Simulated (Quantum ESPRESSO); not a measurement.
# TiBrO: magnetism against biaxial strain

Aim: follow moments and order energies of TiBrO with biaxial strain.

Main program and level: Quantum ESPRESSO 7.5; PBE with U = 3 eV on Ti d (ortho-atomic projectors); plane waves with GBRV 1.5 PBE potentials, no spin-orbit coupling.

## 1. Starting point

Symmetry: Pmmn, No. 59, orthorhombic system. The conventional cell has a = 3.487 Å, b = 3.787 Å, c = 8.529 Å, α = 90.00°, β = 90.00°, γ = 90.00°. Nearest to Ti lie 4 O at 1.95 to 2.24 Å and 2 Br at 2.54 Å. Nearest to Br lie 2 Ti at 2.54 Å. Nearest to O lie 4 Ti at 1.95 to 2.24 Å. Farther neighbours and most contacts between anions are not listed.

Structure file:

```cif
data_structure
_symmetry_space_group_name_H-M 'P 1'
_symmetry_Int_Tables_number 1
_cell_length_a 3.4870
_cell_length_b 3.7870
_cell_length_c 8.5290
_cell_angle_alpha 90.000
_cell_angle_beta 90.000
_cell_angle_gamma 90.000
_cell_volume 112.63
loop_
_atom_site_label
_atom_site_type_symbol
_atom_site_fract_x
_atom_site_fract_y
_atom_site_fract_z
_atom_site_occupancy
Ti1 Ti 0.00000 0.50000 0.11080 1
Ti2 Ti 0.50000 0.00000 0.88920 1
Br3 Br 0.50000 0.50000 0.32800 1
Br4 Br 0.00000 0.00000 0.67200 1
O5 O 0.50000 0.50000 0.94500 1
O6 O 0.00000 0.00000 0.05500 1
```

The cell comes from the Crystallography Open Database.

## 2. Biaxial 0.96, ferro ++

Lengths in the Cartesian xy plane scale by the factor; z is kept. Atoms keep their fractional places. Seeded atoms are those given a starting moment.

pw.in reads:

```
&CONTROL
  calculation = 'scf'
  prefix = 'pwscf'
  outdir = './tmp'
  pseudo_dir = './pseudo'
  disk_io = 'nowf'
  tprnfor = .true.
  tstress = .true.
/
&SYSTEM
  ibrav = 0
  celldm(1) = 8
  nat = 6
  ntyp = 3
  ecutwfc = 40
  ecutrho = 280
  nbnd = 36
  occupations = 'smearing'
  smearing = 'fd'
  degauss = 0.00367493
  nspin = 2
  starting_magnetization(1) = 0.0833
  starting_magnetization(2) = 0
  starting_magnetization(3) = 0
/
&ELECTRONS
  conv_thr = 1.2d-08
  electron_maxstep = 150
  mixing_beta = 0.3
/
ATOMIC_SPECIES
Ti     47.8670 ti_pbe_v1.4.uspp.F.UPF
Br     79.9040 br_pbe_v1.4.uspp.F.UPF
O      15.9990 o_pbe_v1.2.uspp.F.UPF
CELL_PARAMETERS alat
   0.7907369995884    0.0000000000000    0.0000000000000
   0.0000000000000    0.8587671400749    0.0000000000000
   0.0000000000000    0.0000000000000    2.0146842646166
ATOMIC_POSITIONS crystal
Ti      0.0000000000    0.5000000000    0.1108000000
Ti      0.5000000000    0.0000000000    0.8892000000
Br      0.5000000000    0.5000000000    0.3280000000
Br      0.0000000000    0.0000000000    0.6720000000
O       0.5000000000    0.5000000000    0.9450000000
O       0.0000000000    0.0000000000    0.0550000000
K_POINTS automatic
6 6 6 0 0 0
HUBBARD {ortho-atomic}
U Ti-3d 3.0000
```

Launch:

```
$ OMP_NUM_THREADS=1 mpirun -n 2 pw.x -nk 2 -in pw.in > pw.out
```

Output:

```text
Program PWSCF v.7.5 starts

     Message from routine setup:
     using ibrav=0 with symmetry is DISCOURAGED, use correct ibrav instead

     K-points division:     npool     =       2
     Subspace diagonalization in iterative solution of the eigenvalue problem:

     bravais-lattice index     =            0
     lattice parameter (alat)  =       8.0000  a.u.
     unit-cell volume          =     700.4618 (a.u.)^3
     number of atoms/cell      =            6
     number of atomic types    =            3
     number of electrons       =        50.00
     number of Kohn-Sham states=           36
     kinetic-energy cutoff     =      40.0000  Ry
     charge density cutoff     =     280.0000  Ry
     scf convergence threshold =      1.2E-08
     mixing beta               =       0.3000
     number of iterations used =            8  plain     mixing
     Exchange-correlation= SLA  PW   PBE  PBE
                           (   1   4   3   4   0   0   0)
     Hubbard projectors: ortho-atomic
     Hubbard parameters of DFT+U (Dudarev formulation) in eV:
     U(Ti-3d) =  3.0000

     Internal variables: lda_plus_u =T, lda_plus_u_kind = 0

     Internal variables: orbital_resolved =F, hub_pot_fix =F, apply_U = F

     celldm(1)=   8.000000  celldm(2)=   0.000000  celldm(3)=   0.000000
     celldm(4)=   0.000000  celldm(5)=   0.000000  celldm(6)=   0.000000

     crystal axes: (cart. coord. in units of alat)
               a(1) = (   0.790737   0.000000   0.000000 )
               a(2) = (   0.000000   0.858767   0.000000 )
               a(3) = (   0.000000   0.000000   2.014684 )

     reciprocal axes: (cart. coord. in units 2 pi/alat)
               b(1) = (  1.264643  0.000000  0.000000 )
               b(2) = (  0.000000  1.164460  0.000000 )
               b(3) = (  0.000000  0.000000  0.496356 )

     PseudoPot. # 1 for Ti read from file:
     ti_pbe_v1.4.uspp.F.UPF
     Pseudo is Ultrasoft + core correction, Zval = 12.0

     PseudoPot. # 2 for Br read from file:
     br_pbe_v1.4.uspp.F.UPF
     Pseudo is Ultrasoft + core correction, Zval =  7.0

     PseudoPot. # 3 for O  read from file:
     o_pbe_v1.2.uspp.F.UPF
     Pseudo is Ultrasoft + core correction, Zval =  6.0

     atomic species   valence    mass     pseudopotential
     Ti               12.00    47.86700     Ti( 1.00)
     Br                7.00    79.90400     Br( 1.00)
     O                 6.00    15.99900     O ( 1.00)

     Starting magnetic structure
     atomic species   magnetization
     Ti              0.083
     Br              0.000
     O               0.000

      8 Sym. Ops., with inversion, found ( 4 have fractional translation)

   Cartesian axes

     site n.     atom                  positions (alat units)
         1        Ti     tau(   1) = (   0.0000000   0.4293836   0.2232270  )
         2        Ti     tau(   2) = (   0.3953685   0.0000000   1.7914572  )
         3        Br     tau(   3) = (   0.3953685   0.4293836   0.6608164  )
         4        Br     tau(   4) = (   0.0000000   0.0000000   1.3538678  )
         5        O      tau(   5) = (   0.3953685   0.4293836   1.9038766  )
         6        O      tau(   6) = (   0.0000000   0.0000000   0.1108076  )

     number of k points=    64  Fermi-Dirac smearing, width (Ry)=  0.0037
                       cart. coord. in units 2pi/alat
        k(    1) = (   0.0000000   0.0000000   0.0000000), wk =   0.0046296
        k(    2) = (   0.0000000   0.0000000   0.0827259), wk =   0.0092593
        k(    3) = (   0.0000000   0.0000000   0.1654519), wk =   0.0092593
        k(    4) = (   0.0000000   0.0000000  -0.2481778), wk =   0.0046296
        k(    5) = (   0.0000000   0.1940767   0.0000000), wk =   0.0092593
        [... 59 further k-points ...]

     Dense  grid:    55441 G-vectors     FFT dimensions: (  36,  40,  90)

     Smooth grid:    23947 G-vectors     FFT dimensions: (  30,  30,  72)

     Check: negative core charge=   -0.000003
     Generating pointlists ...
     new r_m :   0.1831 (alat units)  1.4647 (a.u.) for type    1
     new r_m :   0.2433 (alat units)  1.9462 (a.u.) for type    2
     new r_m :   0.1831 (alat units)  1.4647 (a.u.) for type    3

     Initial potential from superposition of free atoms

     starting charge      47.9999, renormalised to      50.0000

     negative rho (up, down):  1.381E-03 1.167E-03

     STARTING HUBBARD OCCUPATIONS:

     =================== HUBBARD OCCUPATIONS ===================
     ------------------------ ATOM    1 ------------------------
     Tr[ns(  1)] (up, down, total) =   1.00000  0.00000  1.00000
     Atomic magnetic moment for atom   1 =   1.00000
     [... lines left out ...]
     ------------------------ ATOM    2 ------------------------
     Tr[ns(  2)] (up, down, total) =   1.00000  0.00000  1.00000
     Atomic magnetic moment for atom   2 =   1.00000
     [... lines left out ...]
     Number of occupied Hubbard levels =    2.0000

     Atomic wfc used for Hubbard projectors are orthogonalized

     Starting wfcs are   36 randomized atomic wfcs

     Self-consistent Calculation

     iteration #  1     ecut=    40.00 Ry     beta= 0.30
     Davidson diagonalization with overlap
     ethr =  1.00E-02,  avg # of iterations =  5.4

     =================== HUBBARD OCCUPATIONS ===================
     ------------------------ ATOM    1 ------------------------
     Tr[ns(  1)] (up, down, total) =   1.70546  0.66152  2.36698
     Atomic magnetic moment for atom   1 =   1.04393
     [... lines left out ...]
     ------------------------ ATOM    2 ------------------------
     Tr[ns(  2)] (up, down, total) =   1.70546  0.66152  2.36698
     Atomic magnetic moment for atom   2 =   1.04393
     [... lines left out ...]
     Number of occupied Hubbard levels =    4.7340

     negative rho (up, down):  1.125E-03 1.259E-03

     total energy              =    -396.45828915 Ry
     estimated scf accuracy    <       1.98119534 Ry

     total magnetization       =     1.94 Bohr mag/cell
     absolute magnetization    =     2.28 Bohr mag/cell

     iteration #  2     ecut=    40.00 Ry     beta= 0.30
     Davidson diagonalization with overlap
     ethr =  3.96E-03,  avg # of iterations =  2.4

     negative rho (up, down):  1.041E-03 1.320E-03

     total energy              =    -397.00711664 Ry
     estimated scf accuracy    <       0.53163890 Ry

     total magnetization       =     1.98 Bohr mag/cell
     absolute magnetization    =     2.11 Bohr mag/cell

     [... further iterations left out ...]

     iteration # 14     ecut=    40.00 Ry     beta= 0.30
     Davidson diagonalization with overlap
     ethr =  7.77E-11,  avg # of iterations =  2.1

     negative rho (up, down):  5.218E-04 1.718E-03

     total energy              =    -397.13145982 Ry
     estimated scf accuracy    <       0.00000001 Ry

     total magnetization       =     2.00 Bohr mag/cell
     absolute magnetization    =     2.09 Bohr mag/cell

     iteration # 15     ecut=    40.00 Ry     beta= 0.30
     Davidson diagonalization with overlap
     ethr =  2.68E-11,  avg # of iterations =  2.0

     negative rho (up, down):  5.217E-04 1.718E-03

     Magnetic moment per site  (integrated on atomic sphere of radius R)
     atom   1 (R=0.183)  charge=  8.4187  magn=  0.6550
     atom   2 (R=0.183)  charge=  8.4187  magn=  0.6550
     atom   3 (R=0.243)  charge=  4.7777  magn=  0.0014
     atom   4 (R=0.243)  charge=  4.7777  magn=  0.0014
     atom   5 (R=0.183)  charge=  5.3262  magn= -0.0073
     atom   6 (R=0.183)  charge=  5.3262  magn= -0.0073

     End of self-consistent calculation

     =================== HUBBARD OCCUPATIONS ===================
     ------------------------ ATOM    1 ------------------------
     Tr[ns(  1)] (up, down, total) =   1.59777  0.60632  2.20409
     Atomic magnetic moment for atom   1 =   0.99145
     [... lines left out ...]
     ------------------------ ATOM    2 ------------------------
     Tr[ns(  2)] (up, down, total) =   1.59777  0.60632  2.20409
     Atomic magnetic moment for atom   2 =   0.99145
     [... lines left out ...]
     Number of occupied Hubbard levels =    4.4082

     Number of k-points >= 100: set verbosity='high' to print the bands.

     the Fermi energy is     8.6886 ev

!    total energy              =    -397.13145989 Ry
     estimated scf accuracy    <          2.7E-09 Ry
     smearing contrib. (-TS)   =      -0.00000000 Ry
     internal energy E=F+TS    =    -397.13145989 Ry

     The total energy is F=E-TS. E is the sum of the following terms:
     one-electron contribution =    -334.40876780 Ry
     hartree contribution      =     186.78383467 Ry
     xc contribution           =    -103.55384739 Ry
     ewald contribution        =    -146.18586865 Ry
     Hubbard energy            =       0.23318928 Ry

     total magnetization       =     2.00 Bohr mag/cell
     absolute magnetization    =     2.09 Bohr mag/cell

     convergence has been achieved in  15 iterations

     negative rho (up, down):  5.217E-04 1.718E-03

     Forces acting on atoms (cartesian axes, Ry/au):

     atom    1 type  1   force =     0.00000000    0.00000000    0.02668220
     atom    2 type  1   force =     0.00000000    0.00000000   -0.02668220
     atom    3 type  2   force =     0.00000000    0.00000000    0.03124153
     atom    4 type  2   force =     0.00000000    0.00000000   -0.03124153
     atom    5 type  3   force =     0.00000000    0.00000000    0.02262543
     atom    6 type  3   force =     0.00000000    0.00000000   -0.02262543

     Total force =     0.066331     Total SCF correction =     0.000115

     Computing stress (Cartesian axis) and pressure

     negative rho (up, down):  5.217E-04 1.718E-03
          total   stress  (Ry/bohr**3)                   (kbar)     P=      164.15
   0.00104259   0.00000000   0.00000000          153.37        0.00        0.00
   0.00000000   0.00159466   0.00000000            0.00      234.58        0.00
   0.00000000   0.00000000   0.00071042            0.00        0.00      104.51

=------------------------------------------------------------------------------=
   JOB DONE.
=------------------------------------------------------------------------------=
```

Elapsed: 2 min, on 2 MPI ranks of Intel Xeon Platinum 8488C (Sapphire Rapids), shared host; peak memory 0.63 GiB.

Spin moment in the atom's sphere by atom:

```csv
atom,spin moment in the atom's sphere (μB)
Ti1,0.655
Ti2,0.655
Br3,0.001
Br4,0.001
O5,-0.007
O6,-0.007
```

Read from the output:

```yaml
smearing_term_ts: 1.56e-8 eV
pressure: 16.42 GPa
magnetization: 2 μB
absolute_magnetization: 2.092 μB
final_state: ferromagnetic
```

## 3. Biaxial 0.96, antiferro +-

Edit pw.in of step 2 so:

```diff
@@ -13,6 +13,6 @@
   nat = 6
-  ntyp = 3
+  ntyp = 4
   ecutwfc = 40
   ecutrho = 280
-  nbnd = 36
+  nbnd = 35
   occupations = 'smearing'
@@ -22,4 +22,5 @@
   starting_magnetization(1) = 0.0833
-  starting_magnetization(2) = 0
+  starting_magnetization(2) = -0.0833
   starting_magnetization(3) = 0
+  starting_magnetization(4) = 0
 /
@@ -31,3 +32,4 @@
 ATOMIC_SPECIES
-Ti     47.8670 ti_pbe_v1.4.uspp.F.UPF
+Ti1    47.8670 ti_pbe_v1.4.uspp.F.UPF
+Ti2    47.8670 ti_pbe_v1.4.uspp.F.UPF
 Br     79.9040 br_pbe_v1.4.uspp.F.UPF
@@ -39,4 +41,4 @@
 ATOMIC_POSITIONS crystal
-Ti      0.0000000000    0.5000000000    0.1108000000
-Ti      0.5000000000    0.0000000000    0.8892000000
+Ti1     0.0000000000    0.5000000000    0.1108000000
+Ti2     0.5000000000    0.0000000000    0.8892000000
 Br      0.5000000000    0.5000000000    0.3280000000
@@ -48,2 +50,3 @@
 HUBBARD {ortho-atomic}
-U Ti-3d 3.0000
+U Ti1-3d 3.0000
+U Ti2-3d 3.0000
```

Output:

```text
     [... lines left out ...]
Program PWSCF v.7.5 starts
     [... lines left out ...]
     number of atoms/cell      =            6
     [... lines left out ...]
     number of electrons       =        50.00
     number of Kohn-Sham states=           35
     kinetic-energy cutoff     =      40.0000  Ry
     charge density cutoff     =     280.0000  Ry
     scf convergence threshold =      1.2E-08
     [... lines left out ...]
      4 Sym. Ops. (no inversion) found
     [... lines left out ...]
     number of k points=    64  Fermi-Dirac smearing, width (Ry)=  0.0037
     [... lines left out ...]
     iteration # 95     ecut=    40.00 Ry     beta= 0.30
     [... lines left out ...]
[key lines of the parts left out:]
total energy              =    -397.06248888 Ry
total magnetization       =     0.00 Bohr mag/cell
```

It took 8 min on 2 MPI ranks; peak memory 0.63 GiB.

Residual by cycle:

cycle, log10 residual and a bar from the least value:
```
        1        1.4 ##############################
        9       -1.3 ######
       18       -1.7 ###
       26       -0.9 ##########
       35       -1.9 ##
       43       -2.1 
       52       -1.9 #
       60       -1.1 #########
       69       -2.1 
       77       -1.2 ########
       86       -1.8 ##
       94       -2.1
```

The run was cut off at its time limit.

After 94 cycles the residual stands at 0.0083.

[end of part 1 of 2]

[Logs and program files are shortened in this print: banners, set-up blocks, solver, clock and traceback lines can be left out without a mark of their own.]

[Logs are printed without paths, hosts, clocks, repeated set-up lines and the standing remarks that a program may print on its own settings, such as how far it seeks lower states.]

[Hosts, paths, dates, database ids (printed as entryN), source tags and the programs' standing remarks are cut or masked in the printed files.]

[Where a cell is said to come from a database of computed structures, the database is the Materials Project.]
